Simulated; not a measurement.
# What goes wrong in a band-gap calculation: Al2O3 (Corundum), part 2 of 2

How do typical input mistakes show in the output? The test case is Al2O3 (Corundum).

DFT, PBE, plane waves, PAW.

So far. Step 2 (The sound run: PBE bands): The gap is direct, at Γ. The pressure of 7 GPa says that this functional would expand the cell; it is kept.

**5. Faulty input 3**

Contents of input.yaml:

```yaml
crystal:
  lattice:
    - [2.38025, 1.3742379782, 4.3318666667]
    - [-2.38025, 1.3742379782, 4.3318666667]
    - [0.0, -2.7484759565, 4.3318666667]
  atoms:
    - { symbol: Al, position: [0.35216, 0.35216, 0.35216] }
    - { symbol: Al, position: [0.14784, 0.14784, 0.14784] }
    - { symbol: Al, position: [0.64784, 0.64784, 0.64784] }
    - { symbol: Al, position: [0.85216, 0.85216, 0.85216] }
    - { symbol: O, position: [0.55668, 0.94332, 0.25] }
    - { symbol: O, position: [0.25, 0.55668, 0.94332] }
    - { symbol: O, position: [0.94332, 0.25, 0.55668] }
    - { symbol: O, position: [0.44332, 0.05668, 0.75] }
    - { symbol: O, position: [0.75, 0.44332, 0.05668] }
    - { symbol: O, position: [0.05668, 0.75, 0.44332] }
kpoints:
  mp_grid: { grid: [6, 6, 6] }
  band_path:
    path:
      - [0.0, 0.0, 0.0]
      - [0.5, 0.5, 0.5]
      - [0.76623952, 0.23376048, 0.5]
      - [0.5, -0.23376048, 0.23376048]
      - [0.5, 0.0, 0.0]
      - [0.36688024, -0.36688024, 0.0]
      - [0.63311976, 0.0, 0.36688024]
      - [0.5, 0.0, 0.5]
    npoints: 1
hamiltonian:
  xc: pbe
scf:
  occupations: { method: fermi_dirac, width: 1.5 }
  n_extra_bands: 28
output:
  eigenvalues: true
  forces: true
  stress: true
  write_density: true
  write_potential: true
  elf: true
  volumetric_format: npy
```

Run with:

```
> dft run input.yaml --threads 3 --pin off --max-ram 92160MiB --backend cuda --events-out ev --progress --plain --runs-dir out --devices 1 --max-vram 13GiB
```

Numbers of over 12 decimals in the logs are rounded to 6 here.

Log:

```text
[...]
GPUs: using 1 of 1 available (devices: 1).
[...]
GPU FFT provider: cuFFT
GPU libraries: cuBLAS 13.8.2, cuFFT 12.4.0, cuSOLVER 12.3.4
Crystal: 10 atoms, lattice volume = 85.018 Å³
Basis set: ecut = 420 eV, 1653 PW (Γ), exchange–correlation on 72×72×72 points (8 copies of the dense FFT grid, shifted against one another)
Bands: 52, of which v1, the nominal top of the filled ones, is band 24 counted from 1 (23 counted from 0)
Symmetry: 12 space group operations
[...]
k-points: 32 of 216
[...]
GPU buffer pool allocated for 46656 grid points (all kernels)
[...]
SCF iter   1: F=—  HF=-5570.864339 eV  |F-HF|=—  |Δ(HF+E_count)|=         —  Δρ=7.87e-3  dr2=5.10e-2  ethr=1.77e-3  ⟨swp⟩=8.5  Hψ=8833  notcnv=0
[...]
SCF iter   6: F=-5570.855713 eV  HF=-5570.855713 eV  |F-HF|=2.57e-9  |Δ(HF+E_count)|=   1.07e-7  Δρ=1.80e-6  dr2=3.40e-9  ethr=2.08e-10  ⟨swp⟩=7.6  Hψ=9698  notcnv=0
SCF 1 converged in 6 iterations: F = -5570.855713 eV  dr2 = 3.40e-9
[...]
NSCF: frozen V_eff on 8 k-points
SCF converged after 6 iterations
Free energy (F): -5570.855713 eV
[...]
Internal energy: -5564.745299 eV  (E = F + TS)
E sigma→0 (E₀):  -5567.800506 eV
Entropy (-TS):   -6.110414 eV (-611.041 meV/atom)
Fermi energy:    12.406597 eV
[...]
--- Forces (eV/Å), atoms counted from 1 ---
  atom   1  Al    -0.00000000    -0.00000000     0.11877817
  atom   2  Al    -0.00000000     0.00000000    -0.11877817
  atom   3  Al     0.00000000     0.00000000    -0.11877817
  atom   4  Al     0.00000000    -0.00000000     0.11877817
  atom   5  O     -0.05672161     0.00000000     0.00000000
  atom   6  O      0.02836081    -0.04912236    -0.00000000
  atom   7  O      0.02836081     0.04912236     0.00000000
  atom   8  O      0.05672161     0.00000000     0.00000000
  atom   9  O     -0.02836081     0.04912236     0.00000000
  atom  10  O     -0.02836081    -0.04912236    -0.00000000
  max |Σ_I F_I| component: 2.43e-17 eV/Å
--- Stress (GPa, compression-positive) ---
       17.377413       0.000000       0.000000
        0.000000      17.377413       0.000000
       -0.000000       0.000000      15.229088
  P = ⅓ Tr σ = 16.6613 GPa (166.613 kbar)
--- Band table (eV; the first three rows and the last of 32) ---
  k-point 0: bands = [... 20 lower, 7.1470, 7.5992, 7.5992, 7.6409, 13.8986, 16.8673, 18.4824, 19.2444, ... 24 higher]
  k-point 1: bands = [... 20 lower, 6.9606, 7.2964, 7.5594, 7.5904, 14.5246, 17.3708, 18.0415, 18.9038, ... 24 higher]
  k-point 2: bands = [... 20 lower, 6.8041, 7.0951, 7.4125, 7.4562, 15.8349, 17.5277, 17.8708, 18.2166, ... 24 higher]
  k-point 31: bands = [... 20 lower, 7.2640, 7.2640, 7.2640, 7.2640, 16.3604, 16.3604, 18.8227, 18.8227, ... 24 higher]
```

Run time: 7.8 s. Hardware: 1 × NVIDIA H100 80GB HBM3 (shared by 6 runs) with 3 threads of AMD EPYC 7R13 (Zen 3), shared host; peak memory 0.92 GiB; 4.8 s of CPU time.

It printed:

| Property | Result |
| --- | --- |
| Fermi energy | 12.41 eV |
| pressure | 16.66 GPa |
| gap | 6.258 eV |
| least direct gap | 6.258 eV |

Q: What is the fault?

The run ended normally, though the input holds a fault or crude settings.

The fault: smearing of electronvolts. Such a width moves electrons across the gap and changes the density. The gap by band count reads 6.26 eV against 6.22 eV.

**6. Faulty input 4**

input.yaml, the sections that differ from step 5:

```yaml
kpoints:
  mp_grid: { grid: [3, 3, 3] }
scf:
  occupations: { method: fermi_dirac, width: 0.02 }
  n_extra_bands: 7
# crystal, hamiltonian, output: as in step 5
```

Log:

```text
[...]
GPUs: using 1 of 1 available (devices: 1).
[...]
GPU FFT provider: cuFFT
GPU libraries: cuBLAS 13.8.2, cuFFT 12.4.0, cuSOLVER 12.3.4
Crystal: 10 atoms, lattice volume = 85.018 Å³
Basis set: ecut = 420 eV, 1653 PW (Γ), exchange–correlation on 72×72×72 points (8 copies of the dense FFT grid, shifted against one another)
Bands: 31, of which v1, the nominal top of the filled ones, is band 24 counted from 1 (23 counted from 0)
Symmetry: 12 space group operations
[...]
k-points: 6 of 27
[...]
GPU buffer pool allocated for 46656 grid points (all kernels)
[...]
SCF iter   1: F=—  HF=-5569.546743 eV  |F-HF|=—  |Δ(HF+E_count)|=         —  Δρ=1.65e-3  dr2=1.03e-3  ethr=1.77e-3  ⟨swp⟩=8.3  Hψ=979  notcnv=0
[...]
SCF iter   6: F=-5569.548566 eV  HF=-5569.548566 eV  |F-HF|=1.62e-9  |Δ(HF+E_count)|=   1.87e-8  Δρ=2.13e-6  dr2=2.06e-9  ethr=1.98e-10  ⟨swp⟩=12.0  Hψ=1242  notcnv=0
SCF 1 converged in 6 iterations: F = -5569.548566 eV  dr2 = 2.06e-9
[...]
SCF converged after 6 iterations
Free energy (F): -5569.548566 eV
[...]
Internal energy: -5569.548566 eV  (E = F + TS)
E sigma→0 (E₀):  -5569.548566 eV
Fermi energy:    10.861672 eV
[...]
--- Forces (eV/Å), atoms counted from 1 ---
  atom   1  Al    -0.00000000     0.00000000    -0.02902846
  atom   2  Al    -0.00000000    -0.00000000     0.02902846
  atom   3  Al     0.00000000    -0.00000000     0.02902846
  atom   4  Al     0.00000000     0.00000000    -0.02902846
  atom   5  O     -0.02450546    -0.00000000    -0.00000000
  atom   6  O      0.01225273    -0.02122235    -0.00000000
  atom   7  O      0.01225273     0.02122235     0.00000000
  atom   8  O      0.02450546    -0.00000000    -0.00000000
  atom   9  O     -0.01225273     0.02122235     0.00000000
  atom  10  O     -0.01225273    -0.02122235    -0.00000000
  max |Σ_I F_I| component: 1.21e-17 eV/Å
--- Stress (GPa, compression-positive) ---
        7.536360       0.000000       0.000000
        0.000000       7.536360       0.000000
        0.000000       0.000000       6.941696
  P = ⅓ Tr σ = 7.3381 GPa (73.381 kbar)
--- Band table (eV; the first three rows and the last of 6) ---
  k-point 0: bands = [... 20 lower, 7.2538, 7.7071, 7.7071, 7.7513, 13.9680, 16.9107, 18.5128, 19.2899, ... 3 higher]
  k-point 1: bands = [... 20 lower, 6.9079, 7.2002, 7.5197, 7.5650, 15.9121, 17.5685, 17.9223, 18.2816, ... 3 higher]
  k-point 2: bands = [... 20 lower, 6.7267, 7.0675, 7.3774, 7.4192, 16.2726, 17.8131, 17.9597, 18.6177, ... 3 higher]
  k-point 5: bands = [... 20 lower, 6.7403, 6.8870, 7.1011, 7.1411, 17.3359, 17.6260, 17.9629, 18.3962, ... 3 higher]
```

Elapsed: 3.2 s, on 1 × NVIDIA H100 80GB HBM3 (shared by 6 runs) with 3 threads; peak memory 0.91 GiB.

It printed:

```
Fermi energy     : 10.86 eV
pressure         : 7.338 GPa
gap              : 6.217 eV
least direct gap : 6.217 eV
```

Question: What is the fault?

The run ended normally, though the input holds a fault or crude settings.

The fault: gap read off a coarse mesh, no band path. The gap is then the least over a few points, which may miss the edges; the density is rough too. The gap by band count reads 6.22 eV against 6.22 eV.

**7. Outcome**

```yaml
sound_run: gap 6.22 eV
too_few_scf_iterations: not converged
lattice_typed_in_bohr: converged, gap 0.00 eV
smearing_of_electronvolts: converged, gap 6.26 eV
gap_read_off_a_coarse_mesh_no_band_path: converged, gap 6.22 eV
```

3 of the 4 faulty inputs ran to the end and printed a gap: a normal exit is no proof of a sound input, and warnings, forces and pressure in the log are worth a look. One did no harm to the gap here: gap read off a coarse mesh, no band path.

[Paths, hosts, dates, memory and timing lines, banners, echoed tables and standing remarks are left out of the program output.]

[Logs are printed without paths, hosts, clocks, repeated set-up lines and the standing remarks that a program may print on its own settings, such as how far it seeks lower states.]

[Runs of the session that timed out or met a known fault of the program may be left out.]

[Cells called generated may have been cut or substituted from an entry of the Crystallography Open Database or the Materials Project.]

[Hosts, paths, dates, database ids (printed as entryN), source tags and the programs' standing remarks are cut or masked in the printed files.]
